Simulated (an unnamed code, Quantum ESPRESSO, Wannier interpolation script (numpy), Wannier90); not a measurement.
**ZnAg: spin Hall conductivity from Wannier functions**

Aim: the intrinsic spin Hall conductivity of ZnAg and its change with filling.

Method: PBE, plane waves, spinors with spin–orbit coupling; Wannier interpolation on the unnamed code's states.

## 1. The structure

Symmetry: Pm-3m, No. 221, cubic system. Conventional cell: a = 3.156 Å, b = 3.156 Å, c = 3.156 Å, α = 90.00°, β = 90.00°, γ = 90.00°. Nearest to Zn lie 8 Ag at 2.73 Å. Nearest to Ag lie 8 Zn at 2.73 Å. Farther neighbours are not listed.

As a file:

```cif
data_structure
_symmetry_space_group_name_H-M 'P 1'
_symmetry_Int_Tables_number 1
_cell_length_a 3.1560
_cell_length_b 3.1560
_cell_length_c 3.1560
_cell_angle_alpha 90.000
_cell_angle_beta 90.000
_cell_angle_gamma 90.000
_cell_volume 31.43
loop_
_atom_site_label
_atom_site_type_symbol
_atom_site_fract_x
_atom_site_fract_y
_atom_site_fract_z
_atom_site_occupancy
Zn1 Zn 0.50000 0.50000 0.50000 1
Ag2 Ag 0.00000 0.00000 0.00000 1
```

The cell is taken from the Crystallography Open Database. 

## 2. The state with spin–orbit coupling

A spin Hall current needs spin–orbit coupling here, so the states are spinors from the start. The run fixes the density and the energy scale for the windows of the Wannier step. A path through the zone is solved too, as a test for the model.

Input file input.yaml:

```yaml
crystal:
  lattice:
    - [3.156, 0.0, 0.0]
    - [0.0, 3.156, 0.0]
    - [0.0, 0.0, 3.156]
  atoms:
    - { symbol: Zn, position: [0.5, 0.5, 0.5] }
    - { symbol: Ag, position: [0.0, 0.0, 0.0] }
kpoints:
  mp_grid: { grid: [7, 7, 7] }
  band_path:
    path:
      - [0.0, 0.0, 0.0]
      - [0.0, 0.5, 0.0]
      - [0.5, 0.5, 0.0]
      - [0.0, 0.0, 0.0]
      - [0.5, 0.5, 0.5]
      - [0.0, 0.5, 0.0]
    npoints: 15
scf:
  occupations: { method: fermi_dirac, width: 0.05 }
  n_extra_bands: 15
  max_iter: 120
hamiltonian:
  xc: pbe
  pseudopotentials: { kind: nc_fr }
magnetization:
  noncollinear: true
  spin_orbit: true
basis:
  ecutwfc: 910.0
output:
  write_bands: true
  eigenvalues: true
checkpoint:
  write: ck
```

Launch:

```bash
> dft run input.yaml --threads 2 --pin off --max-ram 6144MiB --backend cpu --events-out ev --progress --plain --runs-dir out
```

Numbers of over 12 decimals in the logs are rounded to 6 here.

The program printed:

```text
Warning: basis.ecutwfc = 910 eV is below the records' recommended 1142.878222 eV, and the density's cutoff is lower with it unless basis.ecutrho_ratio is high enough to keep the records' density cutoff: compare with a run at a higher cutoff
scf.n_extra_bands = 15 over 39 filled bands (N_el = 39.0): the run solves 54 bands
Engine: dft, aarch64-unknown-linux-gnu
Pseudopotentials: kind: nc_fr
Pseudopotential: Zn, nc_fr, valence charge 20, recommended cutoff 1142.878222 eV (normal), Zn.nc_fr.paw (PseudoDojo's, or run here from an input of PseudoDojo's: the run reads no file of this project's for it)
Pseudopotential: Ag, nc_fr, valence charge 19, recommended cutoff 1115.666836 eV (normal), Ag.nc_fr.paw (PseudoDojo's, or run here from an input of PseudoDojo's: the run reads no file of this project's for it)
Functional definition: PBE
  parameter kappa = 0.804
  parameter beta = 0.066725
  exchange = pbe_x(kappa = kappa, mu = beta*pi^2/3)
  correlation = pbe_c(beta = beta)
non-collinear run that drives no moment, with spin-orbit: no starting moment large enough to seed its density (crystal.atoms[].spin), no starting occupations that ask for one, no magnetisation constraint and no magnetic field, so the semilocal B_xc is pinned to zero
Crystal: 2 atoms, lattice volume = 31.435 Å³
Basis set: ecut = 910 eV, 1935 PW (Γ)
Bands: 54, of which v1, the nominal top of the filled ones, is band 39 counted from 1 (38 counted from 0)
Symmetry: 48 space group operations + 48 with time reversal
Magnetic group: BNS 221.93 (UNI 1595), of the structure as read, at distance tolerance 3.2e-5 Å
k-points: 20 of 343
Projection manifold: j_resolved (fully-relativistic pseudo-atomic orbitals)
Non-local potential: Zn, projectors of the file, l = 0: 2, l = 1: 4, l = 2: 4
Non-local potential: Ag, projectors of the file, l = 0: 2, l = 1: 4, l = 2: 4
Initial density: superposition of atomic densities (chi_scale 0.1, normalization cell, long waves kept (reshape's long-wave potential 0.00 eV rms))
Initial wavefunctions: pseudopotential atomic-orbital guess
Functional: x = pbe(κ = 0.804, μ = 0.219515), c = pbe(β = 0.066725)
SCF iter   1: F=—  HF=-9906.433336 eV  |F-HF|=—  |Δ(HF+E_count)|=         —  Δρ=1.08e-1  dr2=4.15e0  dr2_m=0.00e0 (ungated)  ethr=3.10e-3  |M|=0.00e0 ∫|m|=0.00e0 μB  |m|>n=0.0e0 m-floor=0.0e0 τ_xc=0.0e0  β_m=0.30  ⟨swp⟩=9.8  Hψ=3124  notcnv=0  defer=36
preconditioner: auto → Resta (q_TF=auto, 2.828 Å⁻¹)  ε∞=5.1  [insulator: Δε(μ)=0.194 eV  Ē_g=15.641 eV  σ=0.050 eV  W_gap=0.52  n_scr=18 (ndim 8)  ℏωp=31.8 eV  f_vac=0.000  D(μ)=0.78/eV (n_scr^D=6)  ε∞_Penn≈5.1]
spin=Noncollinear: Resta preconditioning applied to the charge; magnetization (m_x, m_y, m_z) channels mix plain (no charge-response kernel on spin).
SCF iter   2: F=—  HF=-9905.606169 eV  |F-HF|=—  |Δ(HF+E_count)|=   8.27e-1  Δρ=4.44e-2  dr2=7.34e-1  dr2_m=0.00e0 (ungated)  ethr=3.10e-3  |M|=0.00e0 ∫|m|=0.00e0 μB  |m|>n=0.0e0 m-floor=0.0e0 τ_xc=0.0e0  β_m=0.40  ⟨swp⟩=2.5  Hψ=804  notcnv=0  defer=176
preconditioner: auto → Kerker (q_TF=auto, 2.828 Å⁻¹)  [metal: Δε(μ)=0.278 eV  Ē_g=15.870 eV  σ=0.050 eV  W_gap=0.50  n_scr=18 (ndim 8)  ℏωp=31.8 eV  f_vac=0.000  D(μ)=0.78/eV (n_scr^D=6)]
spin=Noncollinear: Kerker preconditioning applied to the charge; magnetization (m_x, m_y, m_z) channels mix plain (no charge-response kernel on spin).
SCF iter   3: F=—  HF=-9905.441394 eV  |F-HF|=—  |Δ(HF+E_count)|=   1.65e-1  Δρ=1.75e-2  dr2=5.19e-2  dr2_m=0.00e0 (ungated)  ethr=1.88e-3  |M|=0.00e0 ∫|m|=0.00e0 μB  |m|>n=0.0e0 m-floor=0.0e0 τ_xc=0.0e0  β_m=0.70  ⟨swp⟩=2.2  Hψ=737  notcnv=0  defer=174
SCF iter   4: F=—  HF=-9905.437686 eV  |F-HF|=—  |Δ(HF+E_count)|=   3.71e-3  Δρ=5.33e-3  dr2=8.56e-3  dr2_m=0.00e0 (ungated)  ethr=1.33e-4  |M|=0.00e0 ∫|m|=0.00e0 μB  |m|>n=0.0e0 m-floor=0.0e0 τ_xc=0.0e0  β_m=0.85  ⟨swp⟩=2.5  Hψ=835  notcnv=0  defer=174
SCF iter   5: F=—  HF=-9905.435597 eV  |F-HF|=—  |Δ(HF+E_count)|=   2.09e-3  Δρ=1.13e-3  dr2=3.76e-4  dr2_m=0.00e0 (ungated)  ethr=2.19e-5  |M|=0.00e0 ∫|m|=0.00e0 μB  |m|>n=0.0e0 m-floor=0.0e0 τ_xc=0.0e0  β_m=0.93  ⟨swp⟩=1.4  Hψ=627  notcnv=0  defer=174
SCF iter   6: F=—  HF=-9905.435583 eV  |F-HF|=—  |Δ(HF+E_count)|=   1.39e-5  Δρ=2.25e-4  dr2=6.04e-6  dr2_m=0.00e0 (ungated)  ethr=9.63e-7  |M|=0.00e0 ∫|m|=0.00e0 μB  |m|>n=0.0e0 m-floor=0.0e0 τ_xc=0.0e0  β_m=0.92  ⟨swp⟩=2.0  Hψ=750  notcnv=0  defer=174
SCF iter   7: F=—  HF=-9905.435912 eV  |F-HF|=—  |Δ(HF+E_count)|=   3.29e-4  Δρ=5.47e-5  dr2=4.85e-7  dr2_m=0.00e0 (ungated)  ethr=1.55e-8  |M|=0.00e0 ∫|m|=0.00e0 μB  |m|>n=0.0e0 m-floor=0.0e0 τ_xc=0.0e0  β_m=0.92  ⟨swp⟩=2.0  Hψ=799  notcnv=0  defer=174
SCF iter   8: F=-9905.435912 eV  HF=-9905.435912 eV  |F-HF|=3.23e-8  |Δ(HF+E_count)|=   1.17e-8  Δρ=1.74e-5  dr2=4.60e-8  dr2_m=0.00e0 (ungated)  ethr=2.56e-10  |M|=0.00e0 ∫|m|=0.00e0 μB  |m|>n=0.0e0 m-floor=0.0e0 τ_xc=0.0e0  ⟨swp⟩=10.7  Hψ=2512  notcnv=0
SCF 1 converged in 8 iterations: F = -9905.435912 eV  dr2 = 4.60e-8
NSCF: frozen V_eff on 76 k-points
SCF converged after 8 iterations
Magnetization: |M| = 0.0000 μB,  M = (+0.0000, +0.0000, +0.0000) μB
Absolute magnetization: 0.0000 μB (∫|m|)
  site 0: m = (+0.0000, +0.0000, +0.0000) μB, |m| = 0.0000 μB  (R = 1.13 Å)
  site 1: m = (+0.0000, +0.0000, +0.0000) μB, |m| = 0.0000 μB  (R = 1.13 Å)
Free energy (F): -9905.435912 eV
Harris-Foulkes:  -9905.435912 eV  (|F-HF|=3.23e-8)
Internal energy: -9905.430012 eV  (E = F + TS)
E sigma→0 (E₀):  -9905.432962 eV
Entropy (-TS):   -0.005900 eV (-2.950 meV/atom)
Fermi energy:    17.121801 eV
--- Per-component energies (eV) ---
  E_band       = -733.201000
  E_kinetic    = 3949.827622
  E_local      = -7769.514396  (includes V_loc(G=0)·N_el)
  E_nonlocal   = -1358.905178
  E_hartree    = 2830.894580
  E_xc         = -1241.565591
  E_vxc        = -1216.388520  (∫ρ·V_xc dr)
  E_ewald      = -6316.167048
  E_smearing   = -0.005900  (= −TS)
  E_closure    = -0.000000  (closes the sum)
  Σ components = -9905.435912   (vs F -9905.435912, Δ=0.00e0)
--- Band table (eV; the first three rows and the last of 20) ---
  k-point 0: bands = [... 35 lower, 12.5930, 12.9038, 12.9038, 22.0423, 22.0423, 22.4745, 22.4745, 22.4745, ... 11 higher]
  k-point 1: bands = [... 35 lower, 12.5075, 12.7950, 12.7950, 20.1554, 20.1554, 22.7481, 22.7481, 23.0321, ... 11 higher]
  k-point 2: bands = [... 35 lower, 12.2396, 12.6640, 12.6640, 17.0699, 17.0699, 24.2515, 24.2515, 24.5463, ... 11 higher]
  k-point 19: bands = [... 35 lower, 12.9728, 17.9516, 17.9516, 19.3987, 19.3987, 20.2835, 20.2835, 20.4164, ... 11 higher]
```

Elapsed: 22 s, on 2 threads of Arm Neoverse V2, shared host; peak memory 0.58 GiB; 42 s of CPU time.

In the SCF lines HF is the Harris–Foulkes energy and dr2 the Hartree energy of the density residual, in eV; the loop may stop once dr2 is under the threshold and the program's other checks hold. Hψ counts applications of the Hamiltonian.

Numbers from this step:

- Fermi energy: 17.12 eV

The run, held to time reversal, converged; its Fermi energy lies at 17.12 eV on this program's zero.

The cutoff lies under the one recommended for these potentials, to save time; total energies need not be converged at it.

## 3. The Wannier set

The dense sums are done on a tight-binding model made from this coarse mesh. The frozen window covers the Fermi energy, where the model has to be best; the outer window reaches high to give the trial orbitals states to project on.

Trial orbitals: Zn 4s, Zn 4p, Zn 3d, Ag 5s, Ag 5p and Ag 4d (36 spinor functions). The windows are counted from the Fermi energy of the run before: outer to 39.6 eV above it, frozen to 3.0 eV.

input.yaml, the sections that differ from step 2:

```yaml
kpoints:
  mp_grid: { grid: [7, 7, 7] }
checkpoint:
  read: ck
  post_process_only: true
output:
  wannier:
    kmesh: [4, 4, 4]
    projections:
      - { species: Zn, l: s, shell: 4 }
      - { species: Zn, l: p, shell: 4 }
      - { species: Zn, l: d, shell: 3 }
      - { species: Ag, l: s, shell: 5 }
      - { species: Ag, l: p, shell: 5 }
      - { species: Ag, l: d, shell: 4 }
    seedname: w
    disentanglement: { window: [7.38, 56.77], frozen_window: [7.38, 20.12] }
# crystal, scf, hamiltonian, magnetization, basis: as in step 2
```

The program printed:

```text
[...]
Zn: the file doesn't list 4p, so it is added from the neutral free atom
Ag: the file doesn't list 5p, so it is added from the neutral free atom
[...]
Crystal: 2 atoms, lattice volume = 31.435 Å³
Basis set: ecut = 910 eV, 1935 PW (Γ)
Bands: 54, of which v1, the nominal top of the filled ones, is band 39 counted from 1 (38 counted from 0)
Symmetry: 48 space group operations + 48 with time reversal
[...]
k-points: 20 of 343
Projection manifold: j_resolved (fully-relativistic pseudo-atomic orbitals)
[...]
Stability of the state it starts from, as read at its close in the noncollinear treatment: not read negative (Ritz values of 1 − χ₀K, real part plus size of imaginary part, from 0.95 to 1.3, by its mixing steps under the symmetry group of the SCF that read it)
[...]
NSCF: frozen V_eff on 20 k-points
SCF 1: post-processed at a frozen density
[...]
WARN: eigensolver did not converge (k=10): 2 band(s) unlocked after 2 eigensolves, warm-restarted (20 sweeps on the last) at ethr=3.77e-12 eV (storage-precision floor; scheduled 1.00e-12 eV) (lowest unlocked band 52, counted from 0; max residual 2.03e-4 eV among the unlocked bands, 2.03e-4 eV over every band; other slots of this pass that fall short are told together in one closing line; warning suppressed until the next SCF loop or pass starts)
WARN: eigensolver did not converge in 2 slots of this pass, the one above among them; of largest residual over every band (k=11): 2 band(s) unlocked (lowest unlocked band 52, counted from 0; max residual 9.92e-4 eV among the unlocked bands, 9.92e-4 eV over every band); of lowest unlocked band (k=10): band 52
the Wannier pass solved 12 of the 64 points of its mesh, and has the states at the others by symmetry: states obtained by the crystal's operations at points that were solved too leave a residual of 2.67e-13 eV (read by the count's bands and the next), within 5.56e-6 eV
[...]
post-processed at a frozen density (a non-self-consistent diagonalisation pass)
Frozen density: held to its close (this run's Kohn–Sham map moves it by 0.999 times the closing residual that it is held to, a close tighter than 2.5e-8 e/Å³ being held as that figure; up to 4 times is held)
Magnetization: |M| = 0.0000 μB,  M = (+0.0000, +0.0000, +0.0000) μB
Absolute magnetization: 0.0000 μB (∫|m|)
  site 0: m = (+0.0000, +0.0000, +0.0000) μB, |m| = 0.0000 μB  (R = 1.13 Å)
  site 1: m = (+0.0000, +0.0000, +0.0000) μB, |m| = 0.0000 μB  (R = 1.13 Å)
Free energy (F): -9905.435912 eV
[...]
Internal energy: -9905.430012 eV  (E = F + TS)
E sigma→0 (E₀):  -9905.432962 eV
Entropy (-TS):   -0.005900 eV (-2.950 meV/atom)
Fermi energy:    17.121801 eV
[...]
--- Band table (eV; the first three rows and the last of 20) ---
  k-point 0: bands = [... 35 lower, 12.5930, 12.9038, 12.9038, 22.0423, 22.0423, 22.4745, 22.4745, 22.4745, ... 11 higher]
  k-point 1: bands = [... 35 lower, 12.5075, 12.7950, 12.7950, 20.1554, 20.1554, 22.7481, 22.7481, 23.0321, ... 11 higher]
  k-point 2: bands = [... 35 lower, 12.2396, 12.6640, 12.6640, 17.0699, 17.0699, 24.2515, 24.2515, 24.5463, ... 11 higher]
  k-point 19: bands = [... 35 lower, 12.9728, 17.9516, 17.9516, 19.3987, 19.3987, 20.2835, 20.2835, 20.4164, ... 11 higher]
```

Run time: 47 s. Hardware: 2 threads; peak memory 0.84 GiB; 91 s of CPU time.

The run warns that some states missed the solver's threshold; the test on the path below shows whether that reached the model.

The run wrote the overlaps, projections and energies for the next step.

## 4. Interpolation on dense meshes

The spin Berry curvature peaks sharply where spin–orbit coupling splits states near the Fermi energy, so the sum is repeated on finer meshes, and a temperature smooths the occupation step.

A script picks the subspace from the projections, lowers the spread by a short descent, and takes spin and orbital operators from the orthonormalised projections. Pairs of states closer than 0.02 eV are damped in the spin and orbital sums (the key broadening serves the optics alone). Meshes are rounded to multiples of the Wannier mesh, and the results are averaged over the point group, which imposes its zeros and equalities. The tops of the windows are set anew from the energies on the Wannier mesh. 

Input file berry.in:

```
seed = w
model = projections
fermi_energy = 17.12180
temperature = 100
threads = 2
electrons = 23
meshes = 24 24 24  52 52 52  80 80 80
reduce_mesh = true
outer_window = 7.38 55.41
frozen_window = 7.38 20.12
subspace_iterations = 15
spread_steps = 150
start = atomic
broadening = 0.1
bands_file = bands.tsv
path = 0 0 0  0 0.5 0  0.5 0.5 0  0 0 0  0.5 0.5 0.5  0 0.5 0
check_window = 1.5
```

Launch:

```bash
> python berry.py berry.in
```

The program printed:

```text
Wannier interpolation of Berry-phase quantities

 bands 94, functions 36, k-points 64 (4 4 4), neighbours 6
 states in the outer window: 64 to 74; frozen: 22 to 28
 subspace: Omega_I = 22.4062 A^2 after 15 iterations; least singular value of the projections 9.83e-02; spread descent 42 steps; share on the trial orbitals 0.9913
 total spread 36.0571 A^2
   n      centre (A)                     spread (A^2)
   1    1.5780    1.5780    1.5780     1.4243
   2    1.5780    1.5780    1.5780     1.4243
   3    1.5780    1.5780    1.5780     1.5297
   4    1.5780    1.5780    1.5780     1.5297
   5    1.5780    1.5780    1.5780     1.5298
   6    1.5780    1.5780    1.5780     1.5298
[...]
sums are averaged over 96 operations of the point group (48 with time reversal)
 Fermi level of the model for 23 electrons at 100 K: 16.8969 eV (-225 meV from the typed one)

 bands on the path within 1.5 eV of the Fermi level: miss against the run's own, r.m.s. 108.7 meV, largest 256 meV (106 levels)
 model ready after 9 s

 anomalous Hall conductivity at the Fermi level (S/cm)
   mesh            T = 0: yz          zx          xy    |  T: yz          zx          xy       seconds   points summed
   24   24   24          0.0         0.0         0.0  |         0.0         0.0         0.0      15.7     13824
   52   52   52          0.0         0.0         0.0  |         0.0         0.0         0.0       6.3      5376
   80   80   80          0.0         0.0         0.0  |         0.0         0.0         0.0      20.6     18304
 mesh 24 24 24: spin Hall z:xy x:yz y:zx     -25.9     -25.9     -25.9; orbital      -4.4      -4.4      -4.4; Nernst   0.000   0.000   0.000
 mesh 52 52 52: spin Hall z:xy x:yz y:zx      -9.6      -9.6      -9.6; orbital    -116.3    -116.3    -116.3; Nernst   0.000   0.000   0.000
 mesh 80 80 80: spin Hall z:xy x:yz y:zx      -4.6      -4.6      -4.6; orbital    -107.0    -107.0    -107.0; Nernst   0.000   0.000   0.000
 largest part removed by the averaging on the shifted mesh 24 24 24 (noise of model and mesh): ahc 0, shc 13, ohc 243

 at the Fermi level, T = 100 K: states below 23.000, density of states 0.558 /eV a cell
[...]
plasma energies xx yy zz (eV):    9.608    9.608    9.608
[...]
spin Hall conductivity ((hbar/e) S/cm); rows current, columns field
   x         0.0        0.0        0.0
             0.0        0.0       -4.6
             0.0        4.6        0.0
   y         0.0        0.0        4.6
             0.0        0.0        0.0
            -4.6        0.0        0.0
   z         0.0       -4.6        0.0
             4.6        0.0        0.0
             0.0        0.0        0.0
 orbital (atom-centred) Hall conductivity ((hbar/e) S/cm); rows current, columns field
   x         0.0        0.0        0.0
             0.0        0.0     -107.0
             0.0      107.0        0.0
   y         0.0        0.0      107.0
             0.0        0.0        0.0
          -107.0        0.0        0.0
   z         0.0     -107.0        0.0
           107.0        0.0        0.0
             0.0        0.0        0.0
[...]
done after 52 s
```

It took 52 s on 2 threads; peak memory 0.33 GiB.

The model misses the run's bands near the Fermi energy by more than 50 meV r.m.s. or 400 meV, so its sums are not taken as properties.

Read from the output:

```yaml
least_singular_value_of_the_projections: 0.09833
miss_along_the_path_near_the_fermi_energy_r_m_s: 0.1087 eV
miss_along_the_path_near_the_fermi_energy_largest: 0.2562 eV
```

## 5. What came out

```
Hall conductivities : none obtained
```

What this shows: No Hall value is taken from this chain: the model missed its limits, as told above.

[Logs and program files are shortened in this print: banners, set-up blocks, solver, clock and traceback lines can be left out without a mark of their own.]

[Logs are printed without paths, hosts, clocks, repeated set-up lines and the standing remarks that a program may print on its own settings, such as how far it seeks lower states.]

[Hosts, paths, dates, database ids (printed as entryN), source tags and the programs' standing remarks are cut or masked in the printed files.]

[Where a cell is said to come from a database of computed structures, the database is the Materials Project.]

[Lattice constants of own cells that a recipe calls measured were typed without a cited source.]

[This study's Quantum ESPRESSO runs used version 7.5.]
